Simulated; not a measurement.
## EuAl4: parallel and opposed starts

A self-consistent run ends on one state, which hangs on the start. Several orders of EuAl4 are therefore started and their energies compared.

Method: PBEsol with U = 6 eV on Eu f; plane-wave spin-polarised DFT, collinear, default PAW files, self-consistent single point.

**What experiment says.**

“Charge density wave behavior and order-disorder in the antiferromagnetic metallic series Eu(Ga1-xAlx)4” (2018, arxiv:1804.02076) reports for EuAl4, tetragonal BaAl4-type, by magnetisation isotherms up to 7 T (self-flux grown single crystal, 1.8 K): moment (saturation moment per Eu2+) 7 μB [field-saturated moment, rounded value stated collectively for all compounds except x = 0 …].

Report form: the programs' logs are mostly left out.

In doubt: couplings from runs with rigid moments are approximate, which bears on exchange couplings and what follows from them.

## 1. Set-up

It takes space group I4/mmm (No. 139, tetragonal). Conventional cell: a = 4.336 Å, b = 4.336 Å, c = 11.192 Å, α = 90.00°, β = 90.00°, γ = 90.00°. Eu has 16 Al at 3.32 to 3.54 Å nearest. Nearest to Al lie 8 Al at 2.65 to 3.07 Å and 4 Eu at 3.54 Å. Nearest to Al lie 5 Al at 2.56 to 2.65 Å and 4 Eu at 3.32 Å. Farther neighbours are not listed.

## 2. Start 1: ferro +

The first start has every moment pointing the same way.

File input.yaml:

```yaml
crystal:
  lattice:
    - [-2.16793605, 2.16793605, 5.59596076]
    - [2.16793605, -2.16793605, 5.59596076]
    - [2.16793605, 2.16793605, -5.59596076]
  atoms:
    - { symbol: Eu, position: [0.0, 0.0, 0.0], spin: 7.0 }
    - { symbol: Al, position: [0.75, 0.25, 0.5] }
    - { symbol: Al, position: [0.25, 0.75, 0.5] }
    - { symbol: Al, position: [0.61421814, 0.61421814, 0.0] }
    - { symbol: Al, position: [0.38578186, 0.38578186, 0.0] }
magnetization:
  spin_polarized: true
kpoints:
  mp_grid: { grid: [14, 14, 14] }
hamiltonian:
  xc: pbesol
  hubbard:
    sites: [{ species: Eu, l: f, u_eff: 6.0 }]
    projectors: ortho-atomic
scf:
  occupations: { method: fermi_dirac, width: 0.1 }
  lower_state_search: "off"
checkpoint:
  write: ground.run
  compress: false
  write_wavefunctions: false
  write_every: 100000
```

Command:

```console
$ dft run input.yaml --threads 4 --pin off --max-ram 8192MiB --backend cpu --events-out ev --progress --plain --runs-dir out
```

Wall time 34 s (4 threads of Arm Neoverse V1, shared host); peak memory 1.3 GiB.

Site moment by atom:

```csv
atom,site moment (μB)
Eu1,6.93
Al2,-0.02
Al3,-0.02
Al4,-0.01
Al5,-0.01
```

The run ends ferromagnetic, with moments up to 6.93 μB.

## 3. Order 2, typed as antiferro q=(0,0,1/2) +−

Wavevectors q are in fractions of the reciprocal vectors of the first cell as typed.

Opposed moments come next; the k mesh has the same density, so that energies compare.

The cell is doubled to 10 atoms to hold this order.

input.yaml, the sections that differ from step 2:

```yaml
crystal:
  lattice:
    - [-2.16793605, 2.16793605, 5.59596076]
    - [2.16793605, -2.16793605, 5.59596076]
    - [4.3358721, 4.3358721, -11.19192152]
  atoms:
    - { symbol: Eu, position: [0.0, 0.0, 0.0], spin: 7.0 }
    - { symbol: Eu, position: [0.0, 0.0, 0.5], spin: -7.0 }
    - { symbol: Al, position: [0.75, 0.25, 0.25] }
    - { symbol: Al, position: [0.75, 0.25, 0.75] }
    - { symbol: Al, position: [0.25, 0.75, 0.25] }
    - { symbol: Al, position: [0.25, 0.75, 0.75] }
    - { symbol: Al, position: [0.61421814, 0.61421814, 0.0] }
    - { symbol: Al, position: [0.61421814, 0.61421814, 0.5] }
    - { symbol: Al, position: [0.38578186, 0.38578186, 0.0] }
    - { symbol: Al, position: [0.38578186, 0.38578186, 0.5] }
kpoints:
  mp_grid: { grid: [14, 14, 7] }
# magnetization, hamiltonian, scf, checkpoint: as in step 2
```

Elapsed: 58 s, on 4 threads; peak memory 3.5 GiB.

Site moment by atom:

```csv
atom,site moment (μB)
Eu1,6.93
Eu2,-6.93
Al3,0.00
Al4,0.00
Al5,0.00
Al6,0.00
Al7,0.00
Al8,0.00
Al9,0.00
Al10,0.00
```

The run ends antiferromagnetic, with moments up to 6.93 μB, 0.0879 meV an atom above the first run in free energy.

## 4. Run 3 (antiferro q=(1/2,1/2,1/2) +−)

The density is converged from the given moments; the state reached depends on that start.

This order needs a doubled cell of 10 atoms.

This run holds the same structure in another cell (a 6.381 → 12.762 Å, b 6.381 → 11.192 Å, c 12.762 → 4.336 Å, α 140.3 → 90.0°, β 140.3 → 70.1°, γ 57.4 → 28.7°).

input.yaml, the sections that differ from step 3:

```yaml
crystal:
  lattice:
    - [-4.3358721, 4.3358721, 11.19192152]
    - [0.0, 0.0, 11.19192152]
    - [0.0, 4.3358721, 0.0]
  atoms:
    - { symbol: Eu, position: [0.0, 0.0, 0.0], spin: 7.0 }
    - { symbol: Eu, position: [0.5, 0.0, 0.0], spin: -7.0 }
    - { symbol: Al, position: [0.0, 0.25, 0.5] }
    - { symbol: Al, position: [0.5, 0.25, 0.5] }
    - { symbol: Al, position: [0.5, 0.75, 0.5] }
    - { symbol: Al, position: [0.0, 0.75, 0.5] }
    - { symbol: Al, position: [0.0, 0.61421814, 0.0] }
    - { symbol: Al, position: [0.5, 0.61421814, 0.0] }
    - { symbol: Al, position: [0.0, 0.38578186, 0.0] }
    - { symbol: Al, position: [0.5, 0.38578186, 0.0] }
kpoints:
  mp_grid: { grid: [7, 14, 14] }
# magnetization, hamiltonian, scf, checkpoint: as in step 3
```

Wall time 47 s (4 threads); peak memory 2.5 GiB.

Site moment by atom:

```csv
atom,site moment (μB)
Eu1,6.93
Eu2,-6.93
Al3,0.00
Al4,0.00
Al5,0.00
Al6,0.00
Al7,0.00
Al8,0.00
Al9,0.00
Al10,0.00
```

The run ends antiferromagnetic, with moments up to 6.93 μB, 0.274 meV an atom below the first run in free energy.

## 5. Order 4, typed as antiferro q=(0,1/2,0) +−

A self-consistent run from these starting moments shows which magnetic state they lead to.

This order needs a doubled cell of 10 atoms.

This run holds the same structure in another cell (a 12.762 → 6.381 Å, b 11.192 → 12.762 Å, c 4.336 → 6.381 Å, α 90.0 → 140.3°, β 70.1 → 140.3°, γ 28.7 → 57.4°).

input.yaml, the sections that differ from step 4:

```yaml
crystal:
  lattice:
    - [-2.16793605, 2.16793605, 5.59596076]
    - [4.3358721, -4.3358721, 11.19192152]
    - [2.16793605, 2.16793605, -5.59596076]
  atoms:
    - { symbol: Eu, position: [0.0, 0.0, 0.0], spin: 7.0 }
    - { symbol: Eu, position: [0.0, 0.5, 0.0], spin: -7.0 }
    - { symbol: Al, position: [0.75, 0.125, 0.5] }
    - { symbol: Al, position: [0.75, 0.625, 0.5] }
    - { symbol: Al, position: [0.25, 0.375, 0.5] }
    - { symbol: Al, position: [0.25, 0.875, 0.5] }
    - { symbol: Al, position: [0.61421814, 0.30710907, 0.0] }
    - { symbol: Al, position: [0.61421814, 0.80710907, 0.0] }
    - { symbol: Al, position: [0.38578186, 0.19289093, 0.0] }
    - { symbol: Al, position: [0.38578186, 0.69289093, 0.0] }
kpoints:
  mp_grid: { grid: [14, 7, 14] }
# magnetization, hamiltonian, scf, checkpoint: as in step 4
```

It took 81 s on 4 threads; peak memory 5.2 GiB; 5.4 min of CPU time.

The run ends antiferromagnetic, with moments up to 6.93 μB, 0.507 meV an atom above the first run in free energy.

## 6. Energies of the orders

Lowest of the starts tried; no proof of the ground state. Ranking, by row:

```csv
typed order,final state,order kept,energy over the lowest (meV an atom),energy (meV a magnetic atom),largest moment (μB),net moment (μB a cell),atoms
"antiferro q=(1/2,1/2,1/2) +-",antiferromagnetic,yes,0,0,6.935,0,10
ferro +,ferromagnetic,yes,0.274,1.37,6.929,7.052,5
"antiferro q=(0,0,1/2) +-",antiferromagnetic,yes,0.362,1.81,6.932,0,10
"antiferro q=(0,1/2,0) +-",antiferromagnetic,yes,0.781,3.905,6.928,0,10
```

## 7. Against a Heisenberg model

Couplings from a run on the lowest state (rigid moments), for some of the shells:

```csv
pair,distance (Å),mean J (meV),range within the shell (meV)
Eu–Eu,4.34,0.242,0
Eu–Eu,6.13,0.232,0
Eu–Eu,6.38,0.0590,0
Eu–Eu,8.67,-0.0250,0
Eu–Eu,8.85,0.00507,0
Eu–Eu,9.70,-0.0029,0
```

With E = −Σ J e·e over ordered pairs, summed pair by pair out to 10.77 Å, the orders cost (meV a magnetic atom):

```csv
typed order,self-consistent,from the couplings
"antiferro q=(1/2,1/2,1/2) +-",0.0,0.0
ferro +,1.4,0.8
"antiferro q=(0,0,1/2) +-",1.8,2.3
"antiferro q=(0,1/2,0) +-",3.9,3.2
```

## 8. Outcome

```yaml
lowest_state_found: antiferromagnetic (typed antiferro q=(1/2,1/2,1/2) +−)
largest_site_moment_in_that_state: 6.93 μB
net_moment_a_cell_in_that_state: 0 μB
next_state: ferromagnetic, 1.37 meV a magnetic atom higher
```

Of the runs that finished, the antiferromagnetic state from the start «antiferro q=(1/2,1/2,1/2) +−» lies lowest, with moments up to 6.93 μB, 1.4 meV a magnetic atom below the next, a ferromagnetic state. The two lowest states lie so close that the mesh, the functional or spin–orbit coupling could swap them. The moments on Eu change by no more than 1 % between the orders, so they keep their size. The couplings rank the orders as the self-consistent runs do; the largest miss is 0.695 meV, on an order at 3.91 meV.

**Limits.** Only free energies at a smearing of 0.1 eV are compared; with states at the Fermi level the differences shift at zero width. Only the starts of this study were tried, which is no proof of the ground state: further patterns and wavevectors are not in the ranking. Computed site moments are spin alone, and a bulk measurement is set against the net moment of the parallel state; measured ones hold the orbital part as well. The cell is a computed entry of a database, at its computed volume; whether it is the phase that this substance takes at low temperature was not checked, so the results belong to this structure alone. The program's own search for lower states was off in the run that this rests on. The 4f shell is half filled, so it carries no orbital moment to first order.

Calculation against experiment:

```
                                     quantity  measured  PBEsol with U = 6 eV on Eu f
moment (net of the parallel state, a Eu) (μB)         7                 7.05 (+0.7 %)
```

Measured values from arxiv:1804.02076 (2018).

Verdict: The moment is off by +0.7 %. No cell relaxation is part of this session.

[Logs and program files are shortened in this print: banners, set-up blocks, solver, clock and traceback lines can be left out without a mark of their own.]

[Logs are printed without paths, hosts, clocks, repeated set-up lines and the standing remarks that a program may print on its own settings, such as how far it seeks lower states.]

[Hosts, paths, dates, database ids (printed as entryN), source tags and the programs' standing remarks are cut or masked in the printed files.]

[Where a cell is said to come from a database of computed structures, the database is the Materials Project.]
